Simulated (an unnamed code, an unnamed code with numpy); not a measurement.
```
! title: BaTiO3: band edges, effective masses and transport
! method: DFT PBEsol, scalar-relativistic, plane waves, PAW; PAW set soft_1
! program: the unnamed code and the unnamed code with numpy post-processing
! settings of one run: cutoff 600 eV, 6×6×6 k-mesh, fixed occupations, PAW set soft 1
! cost: 5 runs, 31 s in all on 4 threads of Arm Neoverse N1, shared host (the runs of this entry)
! notes: Semilocal functionals usually give gaps that are too small, and light masses that are too light along with them. Spin–orbit coupling is left out, which can shift and split bands of the heavier elements. A zone-centre mode is imaginary: this structure is unstable and would distort.
! gap: 1.820 eV, indirect
! valence-band maximum: R
! conduction-band minimum: Γ
! hole masses along [100], from the top branch down (mₑ): 19.8, 0.779, 0.779
! hole masses along [111], from the top branch down (mₑ): 2.21, 0.923, 0.923
! Seebeck coefficient at 300 K, n-type 1e19 cm⁻³ (x, y, z): -406, -406, -406 µV/K
! Seebeck coefficient at 300 K, p-type 1e19 cm⁻³ (x, y, z): 550, 550, 550 µV/K
CELL_PARAMETERS angstrom
3.96993 0.00000 0.00000
0.00000 3.96993 0.00000
0.00000 0.00000 3.96993
ATOMIC_POSITIONS crystal
Ba 0.50000 0.50000 0.50000
Ti 0.00000 0.00000 0.00000
O 0.50000 0.00000 0.00000
O 0.00000 0.50000 0.00000
O 0.00000 0.00000 0.50000
```

[Launcher and loader lines and one remark on files are left out of these logs.]

[Logs are printed without paths, hosts, clocks, repeated set-up lines and the standing remarks that a program may print on its own settings, such as how far it seeks lower states.]

[Hosts, paths, dates, database ids (printed as entryN), source tags and the programs' standing remarks are cut or masked in the printed files.]
